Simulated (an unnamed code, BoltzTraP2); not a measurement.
# Band extrema and thermoelectric coefficients of CdF2, part 2 of 3

Wanted: the gap, valleys, effective masses and constant-relaxation-time transport of CdF2.

unnamed code; DFT LDA, scalar-relativistic, plane waves, PAW.

So far, gap on the ground-state mesh (eV): step 2 (a first look on a coarse mesh) 2.83; step 3 (relaxing cell and atoms, k-mesh 8×8×8, smearing width 0.02 eV) 2.99. The relaxed cell has a = 5.297 Å (conventional setting).

## Step 5: Bands over the whole zone

Transport needs the bands over the whole zone. They are solved at fixed density on 18×18×18 points, with empty bands.

Input file input.yaml:

```yaml
crystal:
  lattice:
    - [0.0, 2.6487099273, 2.6487099273]
    - [2.6487099273, 0.0, 2.6487099273]
    - [2.6487099273, 2.6487099273, 0.0]
  atoms:
    - { symbol: Cd, position: [0.0, 0.0, 0.0] }
    - { symbol: F, position: [0.25, 0.25, 0.25] }
    - { symbol: F, position: [0.75, 0.75, 0.75] }
kpoints:
  mp_grid: { grid: [8, 8, 8] }
  band_path:
    path:
      - [[0.0, 0.0, 0.0], [0.5, 0.0, 0.5], [0.625, 0.25, 0.625]]
      - [[0.375, 0.375, 0.75], [0.0, 0.0, 0.0], [0.5, 0.5, 0.5], [0.5, 0.25, 0.75], [0.5, 0.0, 0.5]]
    npoints: 8
hamiltonian:
  xc: lda
scf:
  occupations: { method: gaussian, width: 0.01 }
  n_extra_bands: 9
output:
  eigenvalues: true
  boltztrap: { nscf_kmesh: [18, 18, 18] }
checkpoint:
  read: start.run
  write: ck
  compress: false
  write_wavefunctions: false
  write_every: 100000
```

Run with:

```
dft run input.yaml --threads 2 --pin off --max-ram 5120MiB --backend cpu --events-out ev --progress --plain --runs-dir out
```

Numbers of over 12 decimals in the logs are rounded to 6 here.

Log:

```text
[...]
Crystal: 3 atoms, lattice volume = 37.165 Å³
Basis set: ecut = 420 eV, 725 PW (Γ)
Bands: 26, of which v1, the nominal top of the filled ones, is band 17 counted from 1 (16 counted from 0)
Symmetry: 48 space group operations
[...]
k-points: 29 of 512
[...]
SCF iter   1: F=—  HF=-9706.351559 eV  |F-HF|=—  |Δ(HF+E_count)|=         —  Δρ=1.47e-7  dr2=2.51e-12  ethr=1.25e-8  ⟨swp⟩=3.0  Hψ=5379  notcnv=0
eigensolver tolerance schedule: the retry pair's looser diagonalisation over-reported the residual by 1692253.68 of it (diagonalisation noise at an unbounded share of the residual, at the tolerance the schedule requests for it); recorded, not acted on — ethr = c·dr2/N_el stays at c = 1.0e-1
[...]
SCF iter   2: F=-9706.351559 eV  HF=-9706.351559 eV  |F-HF|=7.28e-12  |Δ(HF+E_count)|=  3.27e-10  Δρ=1.79e-7  dr2=5.52e-12  ethr=1.00e-12  ⟨swp⟩=3.8  Hψ=2143  notcnv=0
SCF 1 converged in 2 iterations: F = -9706.351559 eV  dr2 = 5.52e-12
[...]
NSCF: frozen V_eff on 50 k-points
[...]
SCF converged after 2 iterations
Free energy (F): -9706.351559 eV
[...]
Internal energy: -9706.351559 eV  (E = F + TS)
E sigma→0 (E₀):  -9706.351559 eV
Fermi energy:    8.305951 eV
[...]
--- Band table (eV; the first three rows and the last of 29) ---
  k-point 0: bands = [... 13 lower, 5.6546, 6.4038, 6.4038, 6.4038, 9.8021, 19.3470, 19.3470, 19.3470, ... 5 higher]
  k-point 1: bands = [... 13 lower, 5.5612, 6.2497, 6.3949, 6.3949, 10.4165, 18.6201, 19.6036, 19.6036, ... 5 higher]
  k-point 2: bands = [... 13 lower, 5.2695, 5.6410, 6.4087, 6.4087, 11.7833, 17.4427, 20.2719, 20.2719, ... 5 higher]
  k-point 28: bands = [... 13 lower, 5.1451, 5.1451, 6.0643, 6.8097, 15.0468, 18.0058, 18.5627, 18.5627, ... 5 higher]
```

The job ended after 3.4 s (2 threads of Arm Neoverse V2, shared host; peak memory 0.32 GiB; 6.5 s of CPU time).

The electronic bands at the labelled points (eV, zero at the Fermi level of the run; v1 is the highest filled band, c1 the lowest empty one):

| point | v4 | v3 | v2 | v1 | c1 |
| --- | --- | --- | --- | --- | --- |
| Γ | -2.65 | -1.90 | -1.90 | -1.90 | 1.50 |
| halfway | -3.50 | -1.99 | -1.82 | -1.82 | 3.82 |
| X | -4.65 | -2.14 | -1.59 | -1.59 | 6.66 |
| halfway | -4.36 | -2.20 | -1.76 | -1.62 | 6.67 |
| U | -3.92 | -2.61 | -1.92 | -1.70 | 6.62 |
| jump to K | -3.92 | -2.61 | -1.92 | -1.70 | 6.62 |
| halfway | -3.09 | -2.65 | -1.95 | -1.89 | 4.14 |
| Γ | -2.65 | -1.90 | -1.90 | -1.90 | 1.50 |
| halfway | -3.04 | -2.67 | -1.90 | -1.90 | 3.48 |
| L | -3.60 | -3.60 | -1.84 | -1.84 | 5.83 |
| halfway | -3.61 | -3.15 | -2.01 | -1.72 | 6.21 |
| W | -3.16 | -3.16 | -2.24 | -1.50 | 6.74 |
| halfway | -4.23 | -2.19 | -2.08 | -1.54 | 6.70 |
| X | -4.65 | -2.14 | -1.59 | -1.59 | 6.66 |

The electronic bands as a text plot (rows in eV):

```
    6.5 |          +++++++++                           ++++++++++
    6.0 |                   ++                   ++++++
    5.5 |         +                             +
    5.0 |                     ++               +
    4.5 |       ++
    4.0 |     ++                +            ++
    3.5 |                                   +
    3.0 |    +                   ++
    2.5 |                          ++      +
    2.0 |  ++                            ++
    1.5 |++                          ++++
    1.0 |
    0.5 |
    0.0 |
   -0.5 |
   -1.0 |
   -1.4 |         *********                            **********
   -1.9 |************************************************    ****
   -2.4 |*             ****     ***  ****  **            *****
   -2.9 | ****             *  ********  *******       ******
   -3.4 |  ** **           ******  **      * ************* *
   -3.9 |    *****       ***     **         *   *********   *
   -4.4 |       ***********     *            *******     ********
   -4.9 |          *************                    *************
         Γ           X  U|K            Γ         L        W     X
```

The path shows an indirect gap of 2.99 eV (valence top at W, conduction bottom at Γ). The least direct gap is 3.40 eV.

## Step 6: Locating the extrema

An extremum need not lie on a mesh point. Small steps around each candidate give slope and curvature, and a Newton step moves towards the true extremum.

input.yaml, the sections that differ from step 5:

```yaml
kpoints:
  mp_grid: { grid: [8, 8, 8] }
output:
  eigenvalues: true
  eigenstates:
    kpoints:
      - [0.222222222, -0.5, -0.277777778]
      - [0.222222222, -0.475943739, -0.253721517]
      - [0.246278483, -0.5, -0.253721517]
      - [0.246278483, -0.475943739, -0.277777778]
      - [0.239232568, -0.482989655, -0.243757087]
      - [0.205211877, -0.482989655, -0.277777778]
      - [0.239232568, -0.465979309, -0.260767432]
      - [0.205211877, -0.5, -0.260767432]
      - [0.256242913, -0.482989655, -0.260767432]
      - [0.222222222, -0.517010345, -0.260767432]
      - [0.222222222, -0.524056261, -0.301834039]
      - [0.198165961, -0.5, -0.301834039]
      - [0.198165961, -0.524056261, -0.277777778]
      - [0.205211877, -0.517010345, -0.311798469]
      - [0.239232568, -0.517010345, -0.277777778]
      - [0.205211877, -0.534020691, -0.294788123]
      - [0.239232568, -0.5, -0.294788123]
      - [0.188201531, -0.517010345, -0.294788123]
      - [0.222222222, -0.482989655, -0.294788123]
# crystal, hamiltonian, scf, checkpoint: as in step 5
```

Log:

```text
[...]
Crystal: 3 atoms, lattice volume = 37.165 Å³
Basis set: ecut = 420 eV, 725 PW (Γ)
Bands: 26, of which v1, the nominal top of the filled ones, is band 17 counted from 1 (16 counted from 0)
Symmetry: 48 space group operations
[...]
k-points: 29 of 512
[...]
SCF iter   2: F=-9706.351559 eV  HF=-9706.351559 eV  |F-HF|=7.28e-12  |Δ(HF+E_count)|=  3.27e-10  Δρ=1.79e-7  dr2=5.52e-12  ethr=1.00e-12  ⟨swp⟩=3.8  Hψ=2143  notcnv=0
SCF 1 converged in 2 iterations: F = -9706.351559 eV  dr2 = 5.52e-12
[...]
SCF converged after 2 iterations
Free energy (F): -9706.351559 eV
[...]
Internal energy: -9706.351559 eV  (E = F + TS)
E sigma→0 (E₀):  -9706.351559 eV
Fermi energy:    8.305951 eV
[...]
--- Band table (eV; the first three rows and the last of 29) ---
  k-point 0: bands = [... 13 lower, 5.6546, 6.4038, 6.4038, 6.4038, 9.8021, 19.3470, 19.3470, 19.3470, ... 5 higher]
  k-point 1: bands = [... 13 lower, 5.5612, 6.2497, 6.3949, 6.3949, 10.4165, 18.6201, 19.6036, 19.6036, ... 5 higher]
  k-point 2: bands = [... 13 lower, 5.2695, 5.6410, 6.4087, 6.4087, 11.7833, 17.4427, 20.2719, 20.2719, ... 5 higher]
  k-point 28: bands = [... 13 lower, 5.1451, 5.1451, 6.0643, 6.8097, 15.0468, 18.0058, 18.5627, 18.5627, ... 5 higher]
```

Run time: 0.9 s. Hardware: 2 threads; peak memory 0.27 GiB; 1.6 s of CPU time.

## Step 7: Search between mesh points

input.yaml, the sections that differ from step 6:

```yaml
output:
  eigenvalues: true
  eigenstates:
    kpoints:
      - [0.250312015, -0.5, -0.249687985]
      - [0.250312015, -0.491981246, -0.241669231]
      - [0.258330769, -0.5, -0.241669231]
      - [0.258330769, -0.491981246, -0.249687985]
      - [0.25598213, -0.494329885, -0.238347755]
      - [0.2446419, -0.494329885, -0.249687985]
      - [0.25598213, -0.48865977, -0.24401787]
      - [0.2446419, -0.5, -0.24401787]
      - [0.261652245, -0.494329885, -0.24401787]
      - [0.250312015, -0.505670115, -0.24401787]
      - [0.250312015, -0.508018754, -0.257706739]
      - [0.242293261, -0.5, -0.257706739]
      - [0.242293261, -0.508018754, -0.249687985]
      - [0.2446419, -0.505670115, -0.261028215]
      - [0.25598213, -0.505670115, -0.249687985]
      - [0.2446419, -0.51134023, -0.2553581]
      - [0.25598213, -0.5, -0.2553581]
      - [0.238971785, -0.505670115, -0.2553581]
      - [0.250312015, -0.494329885, -0.2553581]
# crystal, kpoints, hamiltonian, scf, checkpoint: as in step 6
```

Log:

```text
[...]
Crystal: 3 atoms, lattice volume = 37.165 Å³
Basis set: ecut = 420 eV, 725 PW (Γ)
Bands: 26, of which v1, the nominal top of the filled ones, is band 17 counted from 1 (16 counted from 0)
Symmetry: 48 space group operations
[...]
k-points: 29 of 512
[...]
--- Band table (eV; the first three rows and the last of 29) ---
  k-point 0: bands = [... 13 lower, 5.6546, 6.4038, 6.4038, 6.4038, 9.8021, 19.3470, 19.3470, 19.3470, ... 5 higher]
  k-point 1: bands = [... 13 lower, 5.5612, 6.2497, 6.3949, 6.3949, 10.4165, 18.6201, 19.6036, 19.6036, ... 5 higher]
  k-point 2: bands = [... 13 lower, 5.2695, 5.6410, 6.4087, 6.4087, 11.7833, 17.4427, 20.2719, 20.2719, ... 5 higher]
  k-point 28: bands = [... 13 lower, 5.1451, 5.1451, 6.0643, 6.8097, 15.0468, 18.0058, 18.5627, 18.5627, ... 5 higher]
[key lines of the parts left out:]
SCF converged after 2 iterations
Free energy (F): -9706.351559 eV
Fermi energy:    8.305951 eV
```

The job ended after 0.9 s (2 threads; peak memory 0.27 GiB; 1.6 s of CPU time).

## Step 8: Effective masses

The curvature is taken from levels at small steps around each extremum, in 13 directions and at two step lengths.

input.yaml, the sections that differ from step 7:

```yaml
output:
  eigenvalues: true
  eigenstates:
    kpoints:
      - [0.0, 0.0, 0.0]
      - [0.0, 0.003372442, 0.003372442]
      - [0.003372442, 0.0, 0.003372442]
      - [0.003372442, 0.003372442, 0.0]
      - [0.002384677, 0.002384677, 0.004769354]
      - [-0.002384677, 0.002384677, 0.0]
      - [0.002384677, 0.004769354, 0.002384677]
      - [-0.002384677, 0.0, 0.002384677]
      [... 151 more points cut here ...]
# crystal, kpoints, hamiltonian, scf, checkpoint: as in step 7
```

Log:

```text
[...]
Crystal: 3 atoms, lattice volume = 37.165 Å³
Basis set: ecut = 420 eV, 725 PW (Γ)
Bands: 26, of which v1, the nominal top of the filled ones, is band 17 counted from 1 (16 counted from 0)
Symmetry: 48 space group operations
[...]
k-points: 29 of 512
[...]
SCF iter   2: F=-9706.351559 eV  HF=-9706.351559 eV  |F-HF|=7.28e-12  |Δ(HF+E_count)|=  3.27e-10  Δρ=1.79e-7  dr2=5.52e-12  ethr=1.00e-12  ⟨swp⟩=3.8  Hψ=2143  notcnv=0
SCF 1 converged in 2 iterations: F = -9706.351559 eV  dr2 = 5.52e-12
[...]
SCF converged after 2 iterations
Free energy (F): -9706.351559 eV
[...]
Internal energy: -9706.351559 eV  (E = F + TS)
E sigma→0 (E₀):  -9706.351559 eV
Fermi energy:    8.305951 eV
[...]
--- Band table (eV; the first three rows and the last of 29) ---
  k-point 0: bands = [... 13 lower, 5.6546, 6.4038, 6.4038, 6.4038, 9.8021, 19.3470, 19.3470, 19.3470, ... 5 higher]
  k-point 1: bands = [... 13 lower, 5.5612, 6.2497, 6.3949, 6.3949, 10.4165, 18.6201, 19.6036, 19.6036, ... 5 higher]
  k-point 2: bands = [... 13 lower, 5.2695, 5.6410, 6.4087, 6.4087, 11.7833, 17.4427, 20.2719, 20.2719, ... 5 higher]
  k-point 28: bands = [... 13 lower, 5.1451, 5.1451, 6.0643, 6.8097, 15.0468, 18.0058, 18.5627, 18.5627, ... 5 higher]
```

Run time: 2.5 s. Hardware: 2 threads; peak memory 0.31 GiB; 4.8 s of CPU time.

Numbers from this step:

```yaml
gap: 2.992 eV
least_direct_gap_at_the_extrema: 3.398 eV
```

Principal masses from central differences at 0.008 and 0.03 1/Å; none where several bands meet, where no mass tensor could be fitted or where the gap at the point is too small for a parabola. Band extrema:

```
      band  point    k1    k2     k3  valleys in the zone  degeneracy  E - E_VBM (eV)  direct gap there (eV)  m1 (m_e)  m2 (m_e)  m3 (m_e)  DOS mass of one valley (m_e)  conductivity mass (m_e)  non-parabolicity (1/eV)
conduction      Γ     0     0      0                    1           1           2.992                  3.398     0.369     0.369     0.369                         0.369                    0.369                        -
   valence      W  0.25  -0.5  -0.25                    6           1               0                  8.237      2.17      2.17      6.47                          3.12                     2.79                        -
   valence      Γ     0     0      0                    1           3         -0.4059                  3.398         -         -         -                             -                        -                        -
```

Cartesian directions of the cell. Directional masses, by row:

```
      band  point  branch from the edge  offset from the edge (eV)  m along 100 (m_e)  m along 010 (m_e)  m along 001 (m_e)  m along 110 (m_e)  m along 101 (m_e)  m along 011 (m_e)  m along 111 (m_e)
conduction      Γ                     1                          0              0.369              0.369              0.369              0.369              0.369              0.369              0.369
   valence      W                     1                          0               2.17               6.49               2.17               3.25               2.17               3.25               2.78
   valence      Γ                     1                          0               16.7               16.7               16.7                  -                  -                  -               15.9
   valence      Γ                     2                          0               5.67               5.67               5.67               5.42               5.42               5.42               15.9
   valence      Γ                     3                          0               5.67               5.67               5.67               4.33               4.33               4.33               3.35
```

The band alignment (eV, zero at the valence-band maximum):

```csv
,energy (eV)
conduction Γ,2.99
valence W,0.00
valence Γ,-0.41
valence Γ,-0.41
valence Γ,-0.41
```

The refined gap is 2.992 eV, within a few meV of the value on the ground-state mesh.

[end of part 2 of 3]

[Launcher and loader lines and one remark on files are left out of these logs.]

[Logs are printed without paths, hosts, clocks, repeated set-up lines and the standing remarks that a program may print on its own settings, such as how far it seeks lower states.]

[Hosts, paths, dates, database ids (printed as entryN), source tags and the programs' standing remarks are cut or masked in the printed files.]
